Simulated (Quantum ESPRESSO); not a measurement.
## Bands by layer and vacuum level of monolayer T-TaS2, strain +3 %

How far below the vacuum do the levels of monolayer T-TaS2, strain +3 % lie, and where along the normal do they sit? The plain 1×1 cell leaves out the charge-density wave that the real sheet forms. Spin–orbit coupling is left out of the bands unless a step names it.

Main program and level: Quantum ESPRESSO 7.5; DFT, PBEsol, plane waves, ultrasoft GBRV pseudopotentials, scalar-relativistic.

## 1. The structure

The cell holds 3 atoms: 2 S and 1 Ta. Its edges and angles: a = 3.450 Å, b = 3.451 Å, c = 17.930 Å, α = 90.0°, β = 90.0°, γ = 120.0°. It derives from TaS2. How the cell was made: sheets cut from a layered crystal; 1 sheet; biaxial strain (%): 3. Regions: L1, 1 atom (1 S); L2, 1 atom (1 Ta); L3, 1 atom (1 S). Vacuum lies along c.

## 2. Relaxing the atoms

Levels and vacuum steps follow bond lengths, so the atoms are relaxed first. A dispersion term is on.

Contents of relax.in:

```
&control
  calculation = 'relax'
  prefix = 'pes'
  outdir = './tmp'
  pseudo_dir = './pp'
  tprnfor = .true.
  nstep = 45
  forc_conv_thr = 0.00117
/
&system
  ibrav = 0
  nat = 3
  ntyp = 2
  ecutwfc = 40.0
  ecutrho = 200.0
  occupations = 'smearing'
  nbnd = 21
  smearing = 'fd'
  degauss = 0.00147
  nspin = 2
  starting_magnetization(2) = -0.046
  vdw_corr = 'dft-d3'
  dftd3_version = 4
/
&electrons
  conv_thr = 1.8e-08
  mixing_beta = 0.3
  electron_maxstep = 120
  mixing_mode = 'local-TF'
/
&ions
/
ATOMIC_SPECIES
S 32.0600 s_pbesol_v1.4.uspp.F.UPF
Ta 180.9479 ta_pbesol_v1.uspp.F.UPF
CELL_PARAMETERS angstrom
 3.450500000 0.000000000 0.000000000
 -1.725250000 2.988220656 0.000000000
 0.000000000 0.000000000 17.930000000
ATOMIC_POSITIONS crystal
S 0.333333333 0.666666667 0.581706637
Ta 0.000000000 0.000000000 0.500000000
S 0.666666667 0.333333333 0.418293363
K_POINTS automatic
6 6 1 0 0 0
```

Run with:

```sh
$ OMP_NUM_THREADS=1 mpirun -n 4 pw.x -nk 4 -in relax.in > relax.out
```

The program printed:

```text
Program PWSCF v.7.5 starts

     This program is part of the open-source Quantum ESPRESSO suite
     for quantum simulation of materials; please cite
         "P. Giannozzi et al., J. Phys.:Condens. Matter 21 395502 (2009);
         "P. Giannozzi et al., J. Phys.:Condens. Matter 29 465901 (2017);
         "P. Giannozzi et al., J. Chem. Phys. 152 154105 (2020);
          URL
     in publications or presentations arising from this work. More details at

     Parallel version (MPI & OpenMP), running on       4 processor cores
     Number of MPI processes:                 4
     Threads/MPI process:                     1

     MPI processes distributed on     1 nodes
     100050 MiB available memory on the printing compute node when the environment starts

     Current dimensions of program PWSCF are:
     Max number of different atomic species (ntypx) = 10
     Max number of k-points (npk) =  40000
     Max angular momentum in pseudopotentials (lmaxx) =  4
     Message from routine setup:
     using ibrav=0 with symmetry is DISCOURAGED, use correct ibrav instead

     K-points division:     npool     =       4
     Subspace diagonalization in iterative solution of the eigenvalue problem:
     a serial algorithm will be used

     G-vector sticks info
     --------------------
     sticks:   dense  smooth     PW     G-vecs:    dense   smooth      PW
     Sum         583     475    151                59715    42479    7125

     Using Slab Decomposition

     bravais-lattice index     =            0
     lattice parameter (alat)  =       6.5205  a.u.
     unit-cell volume          =    1247.5891 (a.u.)^3
     number of atoms/cell      =            3
     number of atomic types    =            2
     number of electrons       =        25.00
     number of Kohn-Sham states=           21
     kinetic-energy cutoff     =      40.0000  Ry
     charge density cutoff     =     200.0000  Ry
     scf convergence threshold =      1.8E-08
     mixing beta               =       0.3000
     number of iterations used =            8  local-TF  mixing
     energy convergence thresh.=      1.0E-04
     force convergence thresh. =      1.2E-03
     Exchange-correlation= SLA  PW   PSX  PSC
                           (   1   4  10   8   0   0   0)
     nstep                     =           45

     celldm(1)=   6.520500  celldm(2)=   0.000000  celldm(3)=   0.000000
     celldm(4)=   0.000000  celldm(5)=   0.000000  celldm(6)=   0.000000

     crystal axes: (cart. coord. in units of alat)
               a(1) = (   1.000000   0.000000   0.000000 )
               a(2) = (  -0.500000   0.866025   0.000000 )
               a(3) = (   0.000000   0.000000   5.196348 )

     reciprocal axes: (cart. coord. in units 2 pi/alat)
               b(1) = (  1.000000  0.577350 -0.000000 )
               b(2) = (  0.000000  1.154701  0.000000 )
               b(3) = (  0.000000 -0.000000  0.192443 )

     PseudoPot. # 1 for S  read from file:
     ./pp/s_pbesol_v1.4.uspp.F.UPF
     Pseudo is Ultrasoft + core correction, Zval =  6.0
     Generated by new atomic code, or converted to UPF format
     Using radial grid of  907 points,  6 beta functions with:
                l(1) =   0
                l(2) =   0
                l(3) =   1
                l(4) =   1
                l(5) =   2
                l(6) =   2
     Q(r) pseudized with  8 coefficients,  rinner =    1.300   1.300   1.300
                                                       1.300   1.300

     PseudoPot. # 2 for Ta read from file:
     ./pp/ta_pbesol_v1.uspp.F.UPF
     Pseudo is Ultrasoft + core correction, Zval = 13.0
     Generated by new atomic code, or converted to UPF format
     Using radial grid of  921 points,  7 beta functions with:
                l(1) =   0
                l(2) =   0
                l(3) =   1
                l(4) =   1
                l(5) =   2
                l(6) =   2
                l(7) =   3
     Q(r) pseudized with  6 coefficients,  rinner =    1.300   1.300   1.300
                                                       1.300   1.300   1.300
                                                       1.300

     atomic species   valence    mass     pseudopotential
     S                 6.00    32.06000     S ( 1.00)
     Ta               13.00   180.94790     Ta( 1.00)

     Starting magnetic structure
     atomic species   magnetization
     S               0.000
     Ta             -0.046

     12 Sym. Ops., with inversion, found

   Cartesian axes

     site n.     atom                  positions (alat units)
         1        S      tau(   1) = (  -0.0000000   0.5773503   3.0227503  )
         2        Ta     tau(   2) = (   0.0000000   0.0000000   2.5981742  )
         3        S      tau(   3) = (   0.5000000   0.2886751   2.1735980  )

     --------------------------------------------
     DFT-D3 Dispersion Correction (3-body terms):
     --------------------------------------------
       Reference C6 values for interpolation:

         atom   Coordination number   C6
         S          0.000           268.01
         S          0.995           261.99
         S          1.990           251.62
         Ta         0.000          2327.65
         Ta         1.946          1319.50
         Ta         2.899           917.54

       Values used:

         atom   Coordination number  R0_AB[au]  C6      C8
         S          3.272            3.128    251.62  12327.25
         Ta         9.307            3.872    917.54 163439.10
         S          3.272            3.128    251.62  12327.25

         Molecular C6 ( Ry / a.u.^6 ) =      3830.07

     number of k points=     7  Fermi-Dirac smearing, width (Ry)=  0.0015
                       cart. coord. in units 2pi/alat
        k(    1) = (   0.0000000   0.0000000   0.0000000), wk =   0.0277778
        k(    2) = (   0.0000000   0.1924501   0.0000000), wk =   0.1666667
        k(    3) = (   0.0000000   0.3849002   0.0000000), wk =   0.1666667
        k(    4) = (   0.0000000  -0.5773503   0.0000000), wk =   0.0833333
        k(    5) = (   0.1666667   0.2886751   0.0000000), wk =   0.1666667
        k(    6) = (   0.1666667   0.4811252   0.0000000), wk =   0.3333333
        k(    7) = (   0.3333333   0.5773503   0.0000000), wk =   0.0555556

     Dense  grid:    59715 G-vectors     FFT dimensions: (  30,  30, 160)

     Smooth grid:    42479 G-vectors     FFT dimensions: (  27,  27, 144)

     Estimated max dynamical RAM per process >     160.10 MB

     Estimated total dynamical RAM >     552.91 MB
     Generating pointlists ...
[...]
estimated scf accuracy    <       0.00002419 Ry

     total magnetization       =     0.00 Bohr mag/cell
     absolute magnetization    =     0.00 Bohr mag/cell

     iteration # 11     ecut=    40.00 Ry     beta= 0.30
     Davidson diagonalization with overlap
     ethr =  9.68E-08,  avg # of iterations =  5.1

     negative rho (up, down):  4.786E-02 4.787E-02

     total cpu time spent up to now is       44.9 secs

     total energy              =    -190.04898322 Ry
     estimated scf accuracy    <       0.00000196 Ry

     total magnetization       =    -0.00 Bohr mag/cell
     absolute magnetization    =     0.00 Bohr mag/cell

     iteration # 12     ecut=    40.00 Ry     beta= 0.30
     Davidson diagonalization with overlap
     ethr =  7.83E-09,  avg # of iterations =  2.1

     negative rho (up, down):  4.786E-02 4.786E-02

     total cpu time spent up to now is       47.8 secs

     total energy              =    -190.04898352 Ry
     estimated scf accuracy    <       0.00000011 Ry

     total magnetization       =    -0.00 Bohr mag/cell
     absolute magnetization    =     0.00 Bohr mag/cell

     iteration # 13     ecut=    40.00 Ry     beta= 0.30
     Davidson diagonalization with overlap
     ethr =  4.51E-10,  avg # of iterations =  3.9

     negative rho (up, down):  4.786E-02 4.786E-02

     total cpu time spent up to now is       51.0 secs

     total energy              =    -190.04898359 Ry
     estimated scf accuracy    <       0.00000003 Ry

     total magnetization       =    -0.00 Bohr mag/cell
     absolute magnetization    =     0.00 Bohr mag/cell

     iteration # 14     ecut=    40.00 Ry     beta= 0.30
     Davidson diagonalization with overlap
     ethr =  1.40E-10,  avg # of iterations =  2.1

     negative rho (up, down):  4.786E-02 4.786E-02

     Magnetic moment per site  (integrated on atomic sphere of radius R)
     atom   1 (R=0.296)  charge=  4.3283  magn=  0.0000
     atom   2 (R=0.296)  charge=  9.5638  magn=  0.0000
     atom   3 (R=0.296)  charge=  4.3283  magn=  0.0000

     total cpu time spent up to now is       53.4 secs

     End of self-consistent calculation

 ------ SPIN UP ------------

          k = 0.0000 0.0000 0.0000 (  5397 PWs)   bands (ev):

   -69.1551 -35.5813 -35.5813 -35.5611 -14.8759 -13.2898  -6.2569  -4.4160
    -4.4160  -2.6639  -1.2285  -1.2285  -0.2632  -0.2632   0.4647   3.8533
     3.8533   4.0033   4.4467   4.7826   4.9349

          k = 0.0000 0.1925 0.0000 (  5361 PWs)   bands (ev):

   -69.1530 -35.6363 -35.5940 -35.5507 -14.5046 -13.2805  -5.8452  -5.0487
    -4.2380  -3.1947  -2.1504  -2.1133  -0.3213   0.7526   1.1229   3.0381
     3.7473   4.6565   5.0494   5.5255   6.3028

          k = 0.0000 0.3849 0.0000 (  5328 PWs)   bands (ev):

   -69.1488 -35.7448 -35.6191 -35.5299 -13.7133 -13.1854  -6.0166  -5.1731
    -4.5367  -4.1535  -2.6222  -2.5196  -0.9044   1.5381   1.8706   3.9591
     4.0694   5.2993   6.0237   6.0793   6.6649

          k = 0.0000-0.5774 0.0000 (  5294 PWs)   bands (ev):

   -69.1467 -35.7979 -35.6316 -35.5194 -13.4889 -12.8506  -6.9076  -4.9475
    -4.3874  -4.2669  -3.0062  -2.4359  -1.0931   1.8495   2.2501   4.3527
     4.5429   4.7012   5.8156   6.8979   8.0606

          k = 0.1667 0.2887 0.0000 (  5331 PWs)   bands (ev):

   -69.1499 -35.7074 -35.6236 -35.5350 -13.8869 -13.2588  -5.4030  -5.2919
    -4.7304  -3.8192  -3.3992  -2.2104   0.1061   0.6025   1.9820   3.0760
     3.8949   5.5881   6.0225   6.5256   6.8978

          k = 0.1667 0.4811 0.0000 (  5338 PWs)   bands (ev):

   -69.1467 -35.7703 -35.6605 -35.5197 -13.3439 -13.0277  -6.3202  -5.2962
    -4.3431  -4.0810  -3.7487  -2.9748  -0.0045   1.3881   2.0401   3.4535
     4.9570   5.8079   6.2909   7.1568   7.6316

          k = 0.3333 0.5774 0.0000 (  5262 PWs)   bands (ev):

   -69.1457 -35.7318 -35.7318 -35.5142 -13.0486 -13.0486  -5.6758  -5.4607
    -5.4607  -3.7550  -3.7550  -3.5698   0.7262   1.4546   1.4546   4.0041
     4.0041   6.2807   7.8817   7.8817   7.9691

 ------ SPIN DOWN ----------

          k = 0.0000 0.0000 0.0000 (  5397 PWs)   bands (ev):

   -69.1549 -35.5811 -35.5811 -35.5609 -14.8759 -13.2897  -6.2569  -4.4159
    -4.4159  -2.6639  -1.2284  -1.2284  -0.2631  -0.2631   0.4648   3.8534
     3.8534   4.0033   4.4468   4.7825   4.9349

          k = 0.0000 0.1925 0.0000 (  5361 PWs)   bands (ev):

[...]
3.7474   4.6565   5.0495   5.5255   6.3029

          k = 0.0000 0.3849 0.0000 (  5328 PWs)   bands (ev):

[...]
4.0695   5.2994   6.0237   6.0794   6.6649

          k = 0.0000-0.5774 0.0000 (  5294 PWs)   bands (ev):

   -69.1465 -35.7977 -35.6314 -35.5192 -13.4888 -12.8505  -6.9076  -4.9474
    -4.3873  -4.2669  -3.0061  -2.4358  -1.0930   1.8496   2.2502   4.3528
     4.5430   4.7012   5.8157   6.8979   8.0606

          k = 0.1667 0.2887 0.0000 (  5331 PWs)   bands (ev):

   -69.1497 -35.7072 -35.6234 -35.5348 -13.8868 -13.2587  -5.4029  -5.2918
    -4.7304  -3.8191  -3.3991  -2.2103   0.1061   0.6025   1.9820   3.0761
     3.8950   5.5881   6.0225   6.5255   6.8978

          k = 0.1667 0.4811 0.0000 (  5338 PWs)   bands (ev):

   -69.1465 -35.7701 -35.6603 -35.5195 -13.3438 -13.0276  -6.3202  -5.2961
    -4.3431  -4.0809  -3.7486  -2.9747  -0.0045   1.3882   2.0401   3.4536
     4.9571   5.8080   6.2909   7.1568   7.6316

          k = 0.3333 0.5774 0.0000 (  5262 PWs)   bands (ev):

   -69.1455 -35.7316 -35.7316 -35.5140 -13.0486 -13.0486  -5.6758  -5.4607
    -5.4607  -3.7550  -3.7550  -3.5698   0.7262   1.4547   1.4547   4.0042
     4.0042   6.2807   7.8818   7.8818   7.9691

     the Fermi energy is    -0.0525 ev

!    total energy              =    -190.04898360 Ry
     estimated scf accuracy    <       0.00000001 Ry
     smearing contrib. (-TS)   =      -0.00028232 Ry
     internal energy E=F+TS    =    -190.04870128 Ry

     The total energy is F=E-TS. E is the sum of the following terms:
     one-electron contribution =    -758.50079548 Ry
     hartree contribution      =     378.94213733 Ry
     xc contribution           =     -58.68881549 Ry
     ewald contribution        =     248.24617539 Ry
     DFT-D3 Dispersion         =      -0.04740303 Ry

     total magnetization       =     0.00 Bohr mag/cell
     absolute magnetization    =     0.00 Bohr mag/cell

     convergence has been achieved in  14 iterations

     negative rho (up, down):  4.786E-02 4.786E-02

     Forces acting on atoms (cartesian axes, Ry/au):

     atom    1 type  1   force =    -0.00000000   -0.00000000   -0.00093091
     atom    2 type  2   force =     0.00000000    0.00000000    0.00000000
     atom    3 type  1   force =     0.00000000   -0.00000000    0.00093091

     Total force =     0.001317     Total SCF correction =     0.000325
     SCF correction compared to forces is large: reduce conv_thr to get better values

     BFGS Geometry Optimization
     Energy error            =      1.7E-06 Ry
     Gradient error          =      9.3E-04 Ry/Bohr

     bfgs converged in   1 scf cycles and   0 bfgs steps
     (criteria: energy <  1.0E-04 Ry, force <  1.2E-03 Ry/Bohr)

     End of BFGS Geometry Optimization

     Final energy             =    -190.0489836035 Ry
Begin final coordinates

ATOMIC_POSITIONS (crystal)
S                0.3333333330        0.6666666670        0.5817066370
Ta               0.0000000000        0.0000000000        0.5000000000
S                0.6666666670        0.3333333330        0.4182933630
End final coordinates

     XML data file, charge density, pseudopotentials, collected wavefunctions

     Called by init_run:

     Called by electrons:

     Called by c_bands:

     Called by *egterg:

     Called by h_psi:
                                        0.00s GPU  (     331 calls)

     General routines

     Parallel routines

=------------------------------------------------------------------------------=
   JOB DONE.
=------------------------------------------------------------------------------=
```

Wall time 55 s (4 MPI ranks of Intel Xeon at 2.70GHz, shared host).

Hardly anything moved in the relaxation; the energy changed by under 0.2 meV an atom.

Numbers from this step:

| Quantity | Value |
| --- | --- |
| free energy | -2585.7481 eV |
| Fermi energy | -0.05252 eV |

[end of part 1 of 4]

[Logs are printed without paths, hosts, clocks, repeated set-up lines and the standing remarks that a program may print on its own settings, such as how far it seeks lower states.]

[Hosts, paths, dates, database ids (printed as entryN), source tags and the programs' standing remarks are cut or masked in the printed files.]

[Maps of the electrostatic potential energy from the unnamed code leave out the sawtooth potential of an applied field or a dipole correction, so their vacuum need not be flat; work functions include it.]
